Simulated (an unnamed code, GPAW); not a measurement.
# Accuracy in the optics of BiAsP2 (model structure)

Aim: to see which settings the spectrum of BiAsP2 (model structure) depends on. The structure is a model built here, which may or may not match a known phase. The cell is first relaxed with the unnamed code.

Main program and level: GPAW 26.7.0; DFT, LDA, plane-wave PAW (GPAW data sets), scalar-relativistic, RPA, optical limit.

### Step 1. Set-up

The cell holds 4 atoms: 1 Bi, 1 As and 2 P. Its edges and angles: a = 4.920 Å, b = 3.716 Å, c = 28.848 Å, α = 90.0°, β = 90.0°, γ = 90.0°. The As of the upper face replaced by Bi in a single layer of AsP. Vacuum lies along c. The height across the vacuum is the one that the program set for its solve, not the one typed.

### Step 2. Relaxation

Spectra hang on bond lengths, so the cell is first brought to its minimum.

This step: DFT, LDA, plane-wave PAW, default files, scalar-relativistic, relaxation (unnamed code).

Contents of input.yaml:

```yaml
crystal:
  lattice:
    - [4.91995265, 0.0, 0.0]
    - [0.0, 3.71619514, 0.0]
    - [0.0, 0.0, 18.38614449]
  atoms:
    - { symbol: Bi, position: [0.65624906, 0.5, 0.5686367] }
    - { symbol: As, position: [0.47109354, 0.5, 0.4313633] }
    - { symbol: P, position: [0.0, 0.0, 0.56151753] }
    - { symbol: P, position: [0.12734261, 0.0, 0.43848247] }
  periodic: [true, true, false]
kpoints:
  mp_grid: { grid: [5, 6, 1] }
scf:
  occupations: { method: fermi_dirac, width: 0.05 }
hamiltonian:
  xc: lda
output:
  forces: true
  stress: true
  write_density: true
  write_potential: true
  elf: true
  volumetric_format: npy
relax:
  f_tol: 0.02
  max_steps: 50
  cell: {}
```

Run with:

```
> dft run input.yaml --threads 1 --pin off --max-ram 4096MiB --backend cpu --events-out ev --progress --plain --runs-dir out
```

Numbers of over 12 decimals in the logs are rounded to 6 here.

The log of the run:

```text
[...]
cell:  # Å, volume = 458.7945 Å³
    - [4.245142, 7.048152527775611e-17, 0]
    - [5.323691513514554e-17, 3.746386, 0]
    - [0, 0, 28.847857]
  atoms:
    - { symbol: Bi, position: [0.619806, 0.5, 0.370016] }
    - { symbol: As, position: [0.476657, 0.5, 0.276911] }
    - { symbol: P, position: [0.041724, -6.13272527649541e-18, 0.351094] }
    - { symbol: P, position: [0.116499, 1.5939048414307847e-18, 0.276676] }
[key lines of the parts left out:]
SCF converged after 8 iterations
Free energy (F): -18310.569001 eV
Fermi energy:    -3.988758 eV
P = ½ c Tr σ = -0.0268 N/m
```

Run time: 2.8 min. Hardware: 1 thread of Arm Neoverse V1, shared host; peak memory 0.56 GiB.

With the open boundary the program solves in a cell lengthened to 28.8 Å along the normal; volumes below are of that cell.

Step by step:

```tsv
step	energy less that of the first step (eV)	largest force component (eV/Å)	volume (Å³)
1	0.0000	1.8139	527.44
2	-0.2917	0.7353	509.61
3	-0.4030	0.5479	498.09
4	-0.4599	0.1537	489.09
5	-0.4893	0.1337	477.86
6	-0.5202	0.2306	457.12
7	-0.5256	0.1692	455.82
8	-0.5299	0.0735	458.27
9	-0.5304	0.0159	458.79
10*	-0.5288	0.0160	458.79
```

Relaxation steps marked * repeat the geometry before them on a plane-wave basis chosen anew for their cell, so energy and pressure can jump there.

The run keeps the 2 symmetry operations that it works with, so distortions that break them were not tested.

```tsv
cell as run	before	after	change
a (Å)	4.920	4.245	-13.7 %
b (Å)	3.716	3.746	+0.8 %
```

The atoms that moved most (Å, along periodic axes as changes of fractional coordinates times the final cell, across vacuum about the mean position):

```tsv
atom	dx	dy	dz	length
Bi1	-0.155	0.000	0.219	0.268
P3	0.177	0.000	-0.196	0.264
P4	-0.046	0.000	-0.080	0.093
As2	0.024	0.000	0.057	0.062
```

The relaxed structure:

```cif
data_structure
_symmetry_space_group_name_H-M 'P 1'
_symmetry_Int_Tables_number 1
_cell_length_a 4.2451
_cell_length_b 3.7464
_cell_length_c 28.8479
_cell_angle_alpha 90.000
_cell_angle_beta 90.000
_cell_angle_gamma 90.000
_cell_volume 458.79
loop_
_atom_site_label
_atom_site_type_symbol
_atom_site_fract_x
_atom_site_fract_y
_atom_site_fract_z
_atom_site_occupancy
Bi1 Bi 0.61981 0.50000 0.37002 1
As2 As 0.47666 0.50000 0.27691 1
P3 P 0.04172 0.00000 0.35109 1
P4 P 0.11650 0.00000 0.27668 1
```

The relaxation ends with a largest force component of 0.016 eV/Å.

### Step 3. Ground state

First the ground state: is it a metal or has it a gap?

This step: DFT, LDA, plane-wave PAW (GPAW data sets), scalar-relativistic, ground state (GPAW 26.7.0).

The cell differs from the one that the last finished run ended in (c 28.848 → 18.386 Å).

Contents of gs.py:

```python
from ase import Atoms
from ase.dft.bandgap import bandgap
from gpaw import GPAW, PW, FermiDirac

atoms = Atoms(['Bi', 'As', 'P', 'P'],
              cell=[[4.245141605100, 0.000000000000, 0.000000000000],
                    [0.000000000000, 3.746385666100, 0.000000000000],
                    [0.000000000000, 0.000000000000, 18.386144490000]],
              scaled_positions=[[0.619805693700, 0.500000000000, 0.573224780800],
                                [0.476657399200, 0.500000000000, 0.427144286800],
                                [0.041723513100, 1.000000000000, 0.543536850300],
                                [0.116498604000, 0.000000000000, 0.426775219200]],
              pbc=[True, True, False])
atoms.calc = GPAW(mode=PW(400), xc='LDA', kpts={'size': (5, 6, 1), 'gamma': True},
                  occupations=FermiDirac(0.05), maxiter=150, txt='gs.txt')
print('energy (eV)', atoms.get_potential_energy())
print('Fermi level (eV)', atoms.calc.get_fermi_level())
print('valence electrons', atoms.calc.get_number_of_electrons())
print('gap (eV)', bandgap(atoms.calc, output=None)[0])
print('direct gap (eV)', bandgap(atoms.calc, direct=True, output=None)[0])
atoms.calc.write('gs.gpw')
```

Run with:

```
> OMP_NUM_THREADS=1 python gs.py
```

The log of the run:

```text
__  _  _
 | _ |_)|_||  |
 |__||  | ||/\| - 26.7.0

Versions:
  Python: 3.12.14
  ASE:    3.29.0
  Numpy:  2.5.5
  Scipy:  1.18.1
  Libxc:  7.0.0

Input parameters:
  mode=PW(ecut=400.0),
  kpts=MonkhorstPack(size=(5, 6, 1), gamma=True),
  maxiter=150,
  occupations=Occupations(name='fermi-dirac', width=0.05, fixmagmom=False),
  xc=XC(name='LDA')

Diagonalizing LCAO Hamiltonian
Converting LCAO to pw mode
   .---------.
[...]
|         19 |         2.573 |     0.000 |
|         20 |         3.385 |     0.000 |

Gap: 0.427 eV
Transition (v -> c):
  (s=0, k=8, n=14, [0.40, 0.00, 0.00]) -> (s=0, k=0, n=15, [0.00, 0.00, 0.00])
Direct/indirect transitions are different
Direct gap: 0.557 eV
Transition at: (s=0, k=8, n=14, [0.40, 0.00, 0.00])
vacuum-level: 3.368  # V

--- standard output ---
energy (eV) -21.879327
Fermi level (eV) -0.629550
valence electrons 30.0
gap (eV) 0.426607
direct gap (eV) 0.556951
[key lines of the parts left out:]
Converged in 12 steps
Free energy:     -21.879762
dipole moment: (-13.951353, -0.008717, 0.107492)  # |e|*Ang
```

This step gave:

| Quantity | Value |
| --- | --- |
| energy | -21.88 eV |
| Fermi energy | -0.6295 eV |
| gap on the k-mesh | 0.4266 eV |
| direct gap on the mesh | 0.5570 eV |
| electrons | 30 |

There is a gap, 0.43 eV on this mesh (points off the mesh can give less), so no carriers' term is needed.

### Step 4. Bands for the response

At the fixed density, many empty bands are solved on the mesh of the response, since the spectrum sums over them.

This step: DFT, LDA, plane-wave PAW (GPAW data sets), scalar-relativistic, bands at fixed density (GPAW 26.7.0).

Contents of nscf.py:

```python
from ase.dft.bandgap import bandgap
from gpaw import GPAW, FermiDirac

calc = GPAW('gs.gpw').fixed_density(kpts={'size': (16, 18, 1), 'gamma': True}, nbands=69, convergence={'bands': 63},
                                    occupations=FermiDirac(0.001), txt='nscf.txt')
print('gap (eV)', bandgap(calc, output=None)[0])
print('direct gap (eV)', bandgap(calc, direct=True, output=None)[0])
print('top band over the Fermi level (eV)', min(calc.get_eigenvalues(kpt=k)[62] for k in range(len(calc.get_ibz_k_points()))) - calc.get_fermi_level())
calc.write('full.gpw', mode='all')
```

Run with:

```
> OMP_NUM_THREADS=1 python nscf.py
```

The log of the run:

```text
Diagonalizing LCAO Hamiltonian
Converting LCAO to pw mode
convergence criteria:
- Maximum integral of absolute [eigenst]ate change: 4e-08 eV^2 / valence electron
maximum number of iterations: 150

SCF iterations
|iter     |      energy | eigst |  dens |
|iter:   1||             | +3.48 |       |
|iter:   2||             | +2.12 |       |
|iter:   3||             | +1.04 |       |
[...]
|iter:  18||             | -7.15 |       |
|iter:  19||             | -7.35 |       |
|iter:  20||             | -7.55c|       |
SCF steps: 20
  __  _  _
 | _ |_)|_||  |
 |__||  | ||/\| - 26.7.0

Versions:
  Python: 3.12.14
  ASE:    3.29.0
  Numpy:  2.5.5
  Scipy:  1.18.1
  Libxc:  7.0.0

Input parameters:
  mode=PW(ecut=400.0),
  convergence={'bands': 63},
  gpts=array([20, 18, 90]),
  kpts=MonkhorstPack(size=(16, 18, 1), gamma=True),
  maxiter=150,
  nbands=69,
  occupations=Occupations(name='fermi-dirac', width=0.001, fixmagmom=False),
  parallel={},
  xc=XC(name='LDA')

--- standard output ---
gap (eV) 0.305181
direct gap (eV) 0.321215
top band over the Fermi level (eV) 16.395556
```

Numbers from this step:

| Item | Value |
| --- | --- |
| gap on the k-mesh | 0.3052 eV |
| direct gap on the mesh | 0.3212 eV |

### Step 5. Dielectric function, RPA

Local fields let the induced charge screen the field inside the cell, which as a rule lowers ε, most along directions where the density is uneven.

This step: DFT, LDA, plane-wave PAW (GPAW data sets), scalar-relativistic, RPA, optical limit (GPAW 26.7.0).

Contents of df.py:

```python
from gpaw.response.df import DielectricFunction

df = DielectricFunction('full.gpw', frequencies={'type': 'nonlinear', 'domega0': 0.03, 'omega2': 8},
                        ecut=80,
                        eta=0.05,
                        nbands=63,
                        truncation='2D',
                        txt='df.txt')
for direction in ['x', 'y', 'z']:
    df.get_polarizability(xc='RPA', direction=direction, filename=f'df_{direction}.csv')
```

Run with:

```
> OMP_NUM_THREADS=1 python df.py
```

The log of the run:

```text
Using integrator: PointIntegrator
NonLinearFrequencyDescriptor(from 0.000 to 41.107 eV, 439 points)
Nonperiodic BCs:  [False False  True]
Using integrator: PointIntegrator
NonLinearFrequencyDescriptor(from 0.000 to 41.107 eV, 439 points)
Nonperiodic BCs:  [False False  True]

Calculating chi0 body with:
    Ground state adapter containing:
    Number of spins: 1
    Number of kpoints: 288
    Number of irreducible kpoints: 90
    Number of completely occupied states: 15
    Number of partially occupied states: 15

    Linear response parametrization:
    q_c: [0.0, 0.0, 0.0]
[...]
Calculating chi0 optical extensions with:
    Ground state adapter containing:
    Number of spins: 1
    Number of kpoints: 288
    Number of irreducible kpoints: 90
    Number of completely occupied states: 15
    Number of partially occupied states: 15

    Linear response parametrization:
    Number of frequency points: 439
    Planewave cutoff: 80.0
    Number of bands: 63
    Number of planewaves: 469
    Broadening (eta): 0.05
Integrating chi0 head and wings.

Symmetries of q_c:
    Direct symmetries (Uq -> q): 2
    Indirect symmetries (TUq -> q): 2
In total 4 allowed symmetries.

90 groups of equivalent kpoints. 68.75% reduction.

Integral kind: spectral function wings
```

Numbers from this step:

| Quantity | Value |
| --- | --- |
| static polarisability along x | 21.29 Å |

The absorbance of the free sheet has structure finer than the step of the table below, so its rows give means over 0.5 eV, whole bins alone (the curve runs from 0 to 16.3 eV). Peaks (eV: height): E ∥ x 0.34: 4.97, 0.91: 4.89, 2.06: 21.6, 2.70: 17.8, 3.14: 17.0, 3.68: 15.6; E ∥ y 0.91: 9.27, 1.11: 8.09, 2.02: 23.2, 2.51: 18.9, 3.14: 18.2, 4.29: 15.4, 5.03: 14.4.

Sum at mesh points, not converged in k; values under the direct gap are tails of Lorentzian lines. Table of absorbance of the free sheet by photon energy; means over each step:

```tsv
photon energy (eV)	E ∥ x (%)	E ∥ y (%)
0.5	2.32	0.745
1.0	3.26	6.76
1.5	7.50	9.46
2.0	17.6	21.0
2.5	15.5	16.1
3.0	15.5	15.2
3.5	13.9	13.6
4.0	12.3	13.1
4.5	11.7	13.4
5.0	10.4	12.1
5.5	8.79	10.7
6.0	7.23	7.70
6.5	7.12	7.11
7.0	6.24	7.00
7.5	6.04	6.17
8.0	5.87	6.10
8.5	6.63	5.85
9.0	6.26	4.90
9.5	5.40	4.01
10.0	4.64	3.36
10.5	4.08	3.02
11.0	3.65	2.90
11.5	3.66	2.67
12.0	3.85	2.33
12.5	3.51	2.30
13.0	3.20	2.25
13.5	3.02	2.16
14.0	2.86	1.91
14.5	2.60	1.89
15.0	2.37	1.77
15.5	2.21	1.57
16.0	2.33	1.63
```

### Step 6. Scissors of 1 eV

A scissors shift moves all empty bands up rigidly, as a cheap stand-in for the quasiparticle correction.

df.py: that of step 5 with these lines changed.

```diff
@@ -7,4 +7,5 @@
                         truncation='2D',
+                        eshift=1,
                         txt='df.txt')
-for direction in ['x', 'y', 'z']:
+for direction in ['x']:
     df.get_polarizability(xc='RPA', direction=direction, filename=f'df_{direction}.csv')
```

Run with:

```
> OMP_NUM_THREADS=1 python df.py
```

The log of the run:

```text
Using integrator: PointIntegrator
NonLinearFrequencyDescriptor(from 0.000 to 41.107 eV, 439 points)
Nonperiodic BCs:  [False False  True]
Using integrator: PointIntegrator
NonLinearFrequencyDescriptor(from 0.000 to 41.107 eV, 439 points)
Nonperiodic BCs:  [False False  True]

Calculating chi0 body with:
    Ground state adapter containing:
    Number of spins: 1
    Number of kpoints: 288
    Number of irreducible kpoints: 90
    Number of completely occupied states: 15
    Number of partially occupied states: 15

    Linear response parametrization:
    q_c: [0.0, 0.0, 0.0]
[...]
Calculating chi0 optical extensions with:
    Ground state adapter containing:
    Number of spins: 1
    Number of kpoints: 288
    Number of irreducible kpoints: 90
    Number of completely occupied states: 15
    Number of partially occupied states: 15

    Linear response parametrization:
    Number of frequency points: 439
    Planewave cutoff: 80.0
    Number of bands: 63
    Number of planewaves: 469
    Broadening (eta): 0.05
Integrating chi0 head and wings.

Symmetries of q_c:
    Direct symmetries (Uq -> q): 2
    Indirect symmetries (TUq -> q): 2
In total 4 allowed symmetries.

90 groups of equivalent kpoints. 68.75% reduction.

Integral kind: spectral function wings
```

Numbers from this step:

- static polarisability along x: 10.54 Å

The sum runs over mesh points 0.09 Å⁻¹ apart with no interpolation, so peaks are partly noise of the mesh and static values carry its error.

The absorbance of the free sheet has structure finer than the step of the table below, so its rows give means over 0.5 eV, whole bins alone (the curve runs from 0 to 16.3 eV). Peaks (eV: height): base run 0.34: 4.97, 0.91: 4.89, 2.06: 21.6, 2.70: 17.8, 3.14: 17.0, 3.68: 15.6; scissors of 1 eV 1.31: 17.4, 1.73: 10.1, 3.06: 28.7, 3.72: 22.9, 4.16: 21.1, 4.65: 18.9.

The runs together. Table of absorbance of the free sheet by photon energy; means over each step:

```tsv
photon energy (eV)	base run (%)	scissors of 1 eV (%)
0.5	2.32	0.0540
1.0	3.26	1.23
1.5	7.50	7.33
2.0	17.6	6.62
2.5	15.5	11.9
3.0	15.5	24.0
3.5	13.9	20.5
4.0	12.3	19.8
4.5	11.7	17.3
5.0	10.4	15.1
5.5	8.79	14.1
6.0	7.23	12.4
6.5	7.12	10.4
7.0	6.24	8.50
7.5	6.04	8.30
8.0	5.87	7.19
8.5	6.63	6.90
9.0	6.26	6.68
9.5	5.40	7.47
10.0	4.64	7.05
10.5	4.08	6.08
11.0	3.65	5.20
11.5	3.66	4.56
12.0	3.85	4.09
12.5	3.51	4.08
13.0	3.20	4.29
13.5	3.02	3.92
14.0	2.86	3.58
14.5	2.60	3.36
15.0	2.37	3.21
15.5	2.21	2.91
16.0	2.33	2.63
```

The static polarisability goes from 21.3 to 10.5 Å.

### Step 7. Local-field cutoff, 15 eV

Local fields come from the short-wavelength part of the response; the cutoff sets how many plane waves describe it.

Contents of df.py:

```python
from gpaw.response.df import DielectricFunction

df = DielectricFunction('full.gpw', frequencies={'type': 'nonlinear', 'domega0': 0.03, 'omega2': 8},
                        ecut=15,
                        eta=0.05,
                        nbands=63,
                        truncation='2D',
                        txt='df.txt')
for direction in ['z']:
    df.get_polarizability(xc='RPA', direction=direction, filename=f'df_{direction}.csv')
```

Run with:

```
> OMP_NUM_THREADS=1 python df.py
```

The log of the run:

```text
Using integrator: PointIntegrator
NonLinearFrequencyDescriptor(from 0.000 to 41.107 eV, 439 points)
Nonperiodic BCs:  [False False  True]
Using integrator: PointIntegrator
NonLinearFrequencyDescriptor(from 0.000 to 41.107 eV, 439 points)
Nonperiodic BCs:  [False False  True]

Calculating chi0 body with:
    Ground state adapter containing:
    Number of spins: 1
    Number of kpoints: 288
    Number of irreducible kpoints: 90
    Number of completely occupied states: 15
    Number of partially occupied states: 15

    Linear response parametrization:
    q_c: [0.0, 0.0, 0.0]
[...]
Calculating chi0 optical extensions with:
    Ground state adapter containing:
    Number of spins: 1
    Number of kpoints: 288
    Number of irreducible kpoints: 90
    Number of completely occupied states: 15
    Number of partially occupied states: 15

    Linear response parametrization:
    Number of frequency points: 439
    Planewave cutoff: 15.0
    Number of bands: 63
    Number of planewaves: 39
    Broadening (eta): 0.05
Integrating chi0 head and wings.

Symmetries of q_c:
    Direct symmetries (Uq -> q): 2
    Indirect symmetries (TUq -> q): 2
In total 4 allowed symmetries.

90 groups of equivalent kpoints. 68.75% reduction.

Integral kind: spectral function wings
```

The local-field cutoff is low, so local fields may not be converged. The gap is small and seen on the mesh alone; bands may touch between the points, and no carriers' term was added.

The runs together. Table of Im polarisability per area by photon energy; read off at these points:

```tsv
photon energy (eV)	base run (Å)	local-field cutoff, 15 eV (Å)
0.0	0	0
0.5	3.0e-4	3.0e-4
1.0	7.8e-4	7.8e-4
1.5	0.00641	0.00707
2.0	0.00611	0.00663
2.5	0.00883	0.00935
3.0	0.00969	0.0104
3.5	0.0122	0.0134
4.0	0.0244	0.0255
4.5	0.0666	0.0662
5.0	0.0512	0.0498
5.5	0.0473	0.0480
6.0	0.0526	0.0523
6.5	0.0596	0.0594
7.0	0.0527	0.0549
7.5	0.0764	0.0790
8.0	0.0755	0.0785
8.5	0.121	0.121
9.0	0.162	0.149
9.5	0.155	0.144
10.0	0.137	0.125
10.5	0.149	0.136
11.0	0.127	0.114
11.5	0.170	0.162
12.0	0.246	0.218
12.5	0.226	0.209
13.0	0.242	0.223
13.5	0.249	0.236
14.0	0.249	0.229
14.5	0.328	0.298
15.0	0.462	0.371
15.5	0.562	0.402
16.0	0.595	0.513
```

### Step 8. Another setting tried

In this try the input is made faulty on purpose, to show what that does.

Contents of df.py:

```python
from gpaw.response.df import DielectricFunction

df = DielectricFunction('full.gpw', frequencies={'type': 'nonlinear', 'domega0': 0.03, 'omega2': 8},
                        ecut=80,
                        eta=0.05,
                        nbands=63,
                        txt='df.txt')
for direction in ['z']:
    df.get_dielectric_function(xc='RPA', direction=direction, filename=f'df_{direction}.csv')
```

Run with:

```
> OMP_NUM_THREADS=1 python df.py
```

The log of the run:

```text
Using integrator: PointIntegrator
NonLinearFrequencyDescriptor(from 0.000 to 41.107 eV, 439 points)
Nonperiodic BCs:  [False False  True]
Using integrator: PointIntegrator
NonLinearFrequencyDescriptor(from 0.000 to 41.107 eV, 439 points)
Nonperiodic BCs:  [False False  True]

Calculating chi0 body with:
    Ground state adapter containing:
    Number of spins: 1
    Number of kpoints: 288
    Number of irreducible kpoints: 90
    Number of completely occupied states: 15
    Number of partially occupied states: 15

    Linear response parametrization:
    q_c: [0.0, 0.0, 0.0]
    Number of frequency points: 439
    Planewave cutoff: 80.0
    Number of bands: 63
    Number of planewaves: 469
    Broadening (eta): 0.05

Integrating chi0 body.

Symmetries of q_c:
    Direct symmetries (Uq -> q): 2
    Indirect symmetries (TUq -> q): 2
In total 4 allowed symmetries.

90 groups of equivalent kpoints. 68.75% reduction.

Integral kind: spectral function

Calculating chi0 optical extensions with:
    Ground state adapter containing:
    Number of spins: 1
    Number of kpoints: 288
    Number of irreducible kpoints: 90
    Number of completely occupied states: 15
    Number of partially occupied states: 15

    Linear response parametrization:
    Number of frequency points: 439
    Planewave cutoff: 80.0
    Number of bands: 63
    Number of planewaves: 469
    Broadening (eta): 0.05
Integrating chi0 head and wings.

Symmetries of q_c:
    Direct symmetries (Uq -> q): 2
    Indirect symmetries (TUq -> q): 2
In total 4 allowed symmetries.

90 groups of equivalent kpoints. 68.75% reduction.

Integral kind: spectral function wings
```

The run finished. A setting was moved off its sound value on purpose, so it serves as a test and not as the result.

The fault put into the input: no Coulomb truncation for a sheet.

The cure is to go back to the base run's input.

[end of part 1 of 2]

[Machine, clock and banner lines and Python warnings are left out of the logs.]

[Logs are printed without paths, hosts, clocks, repeated set-up lines and the standing remarks that a program may print on its own settings, such as how far it seeks lower states.]

[Hosts, paths, dates, database ids (printed as entryN), source tags and the programs' standing remarks are cut or masked in the printed files.]
